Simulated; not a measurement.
# Screening in ZnIn2S4 (Fd-3m), part 2 of 2

Wanted: ε∞ of ZnIn2S4 (Fd-3m) from perturbation theory, a sum over states and the RPA step of G0W0, with cost.

Linear response on LDA, plane waves, PAW. Known limits of the many-body steps: not at the basis limit; no spin-orbit coupling; coarse k mesh.

So far. Step 2 (Response to a homogeneous field): One over ε∞ averages 0.13, well under the quarter of exact exchange in PBE0, which by this rule of thumb may open the gap too far. Step 3 (Independent-particle spectrum): The sum gives ε∞ = 8.39 without local fields.

In doubt: the program warns that the response may not be converged on this k-mesh (step 2), which bears on dielectric and field responses.

### 3. Independent-particle spectrum (continued)

Level of this step: independent-particle optics on LDA, plane waves, PAW.

Independent particles, no local fields, Gaussian width 0.2 eV. Table of loss function, xx=yy=zz by photon energy; read off at these points:

| photon energy (eV) | loss function, xx=yy=zz |
| --- | --- |
| 1.00 | 1.4e-5 |
| 1.50 | 0.00386 |
| 2.00 | 0.0129 |
| 2.50 | 0.0166 |
| 3.00 | 0.0203 |
| 3.50 | 0.0273 |
| 4.00 | 0.0378 |
| 4.50 | 0.0629 |
| 5.00 | 0.0841 |
| 5.50 | 0.0884 |
| 6.00 | 0.101 |
| 6.50 | 0.107 |
| 7.00 | 0.126 |
| 7.50 | 0.158 |
| 8.00 | 0.168 |
| 8.50 | 0.159 |
| 9.00 | 0.182 |
| 9.50 | 0.189 |
| 10.00 | 0.228 |
| 10.50 | 0.264 |
| 11.00 | 0.288 |
| 11.50 | 0.353 |
| 12.00 | 0.441 |
| 12.50 | 0.496 |
| 13.00 | 0.629 |
| 13.50 | 0.822 |
| 14.00 | 0.863 |
| 14.50 | 1.03 |
| 15.00 | 1.40 |
| 15.50 | 1.92 |
| 16.00 | 2.42 |
| 16.40 | 2.84 |
| 16.50 | 2.79 |
| 17.00 | 2.51 |
| 17.50 | 1.92 |
| 18.00 | 1.47 |
| 18.50 | 1.64 |
| 19.00 | 1.28 |
| 19.50 | 1.40 |
| 20.00 | 1.45 |
| 20.50 | 1.41 |
| 21.00 | 1.68 |
| 21.50 | 1.53 |
| 22.00 | 1.24 |
| 22.50 | 0.970 |
| 23.00 | 0.757 |
| 23.50 | 0.655 |
| 24.00 | 0.612 |
| 24.50 | 0.488 |
| 25.00 | 0.403 |

### 4. RPA screening from the G0W0 run

Now the one-shot GW correction: screening in the RPA, then the self-energy of the levels asked for.

This step: G0W0 on LDA, plane waves, PAW.

Contents of input.yaml:

```yaml
crystal:
  lattice:
    - [0.0, 5.295, 5.295]
    - [5.295, 0.0, 5.295]
    - [5.295, 5.295, 0.0]
  atoms:
    - { symbol: Zn, position: [0.5, 0.5, 0.5] }
    - { symbol: Zn, position: [0.75, 0.75, 0.75] }
    - { symbol: In, position: [0.125, 0.125, 0.125] }
    - { symbol: In, position: [0.625, 0.125, 0.125] }
    - { symbol: In, position: [0.125, 0.125, 0.625] }
    - { symbol: In, position: [0.125, 0.625, 0.125] }
    - { symbol: S, position: [0.3710358026, 0.3710358026, 0.3710358026] }
    - { symbol: S, position: [0.3631074077, 0.8789641974, 0.8789641974] }
    - { symbol: S, position: [0.3710358026, 0.3710358026, 0.8868925923] }
    - { symbol: S, position: [0.8789641974, 0.3631074077, 0.8789641974] }
    - { symbol: S, position: [0.8868925923, 0.3710358026, 0.3710358026] }
    - { symbol: S, position: [0.8789641974, 0.8789641974, 0.8789641974] }
    - { symbol: S, position: [0.3710358026, 0.8868925923, 0.3710358026] }
    - { symbol: S, position: [0.8789641974, 0.8789641974, 0.3631074077] }
kpoints:
  mp_grid: { grid: [2, 2, 2] }
hamiltonian:
  xc: lda
scf:
  occupations: { method: fixed }
gw:
  n_empty_bands: 999
  ecut_chi: 130.0
  qp_bands: [v4, c4]
  qp_kpoints: band_edges
  screening: { model: contour_deformation }
```

Command:

```sh
$ dft run input.yaml --threads 3 --pin off --max-ram 92160MiB --backend cuda --events-out ev --progress --plain --runs-dir out --devices 1 --max-vram 13GiB
```

Numbers of over 12 decimals in the logs are rounded to 6 here.

The program printed:

```text
GPUs: using 1 of 1 available (devices: 1).
[...]
GPU FFT provider: cuFFT
GPU libraries: cuBLAS 13.8.2, cuFFT 12.4.0, cuSOLVER 12.3.4
Crystal: 14 atoms, lattice volume = 296.912 Å³
Basis set: ecut = 420 eV, 5817 PW (Γ)
Bands: 76, of which v1, the nominal top of the filled ones, is band 62 counted from 1 (61 counted from 0)
Symmetry: 48 space group operations
[...]
k-points: 3 of 8
[...]
0    66      7.9954    -9.8867    -3.7104   -13.9809  0.7718     8.3824     8.3792  root
[...]
2    63      9.6015   -10.9593    -4.2517   -15.7304  0.7579    10.1286    10.1209  root
     2    64      9.6015   -10.9593    -4.2517   -15.7304  0.7579    10.1286    10.1209  root
     2    65      9.9439   -10.9879    -4.3167   -15.8316  0.7515    10.4789    10.4708  root
     2    66      9.9439   -10.9879    -4.3167   -15.8316  0.7515    10.4789    10.4708  root
[key lines of the parts left out:]
SCF converged after 8 iterations
Free energy (F): -35285.924213 eV
Fermi energy:    6.455378 eV
```

It took 17 s on 1 × NVIDIA H100 80GB HBM3 (shared by 6 runs) with 3 threads of AMD EPYC 7R13 (Zen 3), shared host; peak memory 2.2 GiB; 25 s of CPU time.

Numbers from this step:

* bands summed: 1061
* RPA ε∞ on this mesh (eigenvalues): 13.05, 13.05, 13.05
* plane waves in the screening matrix: 965
* G0W0 gap on the mesh: 2.130 eV
* k of the valence top: 0, 0, -0.5
* k of the conduction bottom: 0, 0, 0
* starting gap on the mesh: 1.124 eV
* least direct G0W0 gap on the computed points: 2.201 eV

The gap on the mesh goes from 1.12 eV to 2.13 eV, a correction of +1.01 eV. Between the two edge states, bare exchange in place of the xc potential would open the gap by 7.44 eV, and correlation takes back 6.43 eV.

Mean over the mesh in bins of 0.25 1/Å. Table of static inverse dielectric function, diagonal by length of q+G:

| length of q+G (Å⁻¹) | static inverse dielectric function, diagonal |
| --- | --- |
| 0.55 | 0.217 |
| 0.84 | 0.283 |
| 0.99 | 0.334 |
| 1.30 | 0.414 |
| 1.50 | 0.484 |
| 1.75 | 0.543 |
| 2.01 | 0.609 |
| 2.24 | 0.662 |
| 2.51 | 0.715 |
| 2.74 | 0.752 |
| 3.01 | 0.791 |
| 3.23 | 0.819 |
| 3.48 | 0.846 |
| 3.74 | 0.872 |
| 3.96 | 0.891 |
| 4.25 | 0.913 |
| 4.50 | 0.930 |
| 4.74 | 0.943 |
| 5.00 | 0.954 |
| 5.24 | 0.963 |
| 5.50 | 0.971 |
| 5.72 | 0.977 |

### 5. The values together

Times are wall times on 1 × NVIDIA H100 80GB HBM3 (shared by 6 runs) with 3 threads of AMD EPYC 7R13 (Zen 3), shared host, good to a factor of about two.

| method | mesh | ε∞, low | middle | high | mean | time |
| --- | --- | --- | --- | --- | --- | --- |
| perturbation theory (local fields and xc kernel) | 4×4×4 (response on 512 points) | 7.76 | 7.76 | 7.76 | 7.76 | 63 s |
| sum over states (no local fields) | 4×4×4 | 8.39 | 8.39 | 8.39 | 8.39 | 39 s |
| RPA with local fields, on the GW mesh | 2×2×2 | 13.05 | 13.05 | 13.05 | 13.05 | 17 s |

### 6. Summary of results

```yaml
perturbation_theory_local_fields_and_xc_kernel: 7.76, 7.76, 7.76
sum_over_states_no_local_fields: 8.39, 8.39, 8.39
rpa_with_local_fields_on_the_gw_mesh: 13.05, 13.05, 13.05
```

What this shows: Mean Born effective charge: Zn1 2.45, In3 3.43, S7 -2.33 e. The ε₂, xx=yy=zz has its highest peak at 4.4 eV. Distinct peaks of the loss function, xx=yy=zz stand at 16.4 and 21.0 eV; the one at 16.4 eV is strongest. The sum without local fields gives 8.39 in the mean against 7.76 by perturbation theory; local fields lower ε∞ and the xc kernel gives part of it back, though the sum also carries the error of its own mesh. The RPA values on the 2×2×2 mesh average 1.68 times those of perturbation theory (means 13.05 and 7.76). Without the xc kernel RPA should lie a little lower; it lies higher here. Perturbation theory sums its response on a denser mesh of its own, so the coarser sum of the GW run is the likely cause. LDA usually puts the gap too low, which tends to raise ε∞. Ions are clamped, so the lattice part of the static constant is not in these numbers.

[Paths, hosts, dates, memory and timing lines, banners, echoed tables and standing remarks are left out of the program output.]

[Logs are printed without paths, hosts, clocks, repeated set-up lines and the standing remarks that a program may print on its own settings, such as how far it seeks lower states.]

[Runs of the session that timed out or met a known fault of the program may be left out.]

[Cells called generated may have been cut or substituted from an entry of the Crystallography Open Database or the Materials Project.]

[Hosts, paths, dates, database ids (printed as entryN), source tags and the programs' standing remarks are cut or masked in the printed files.]
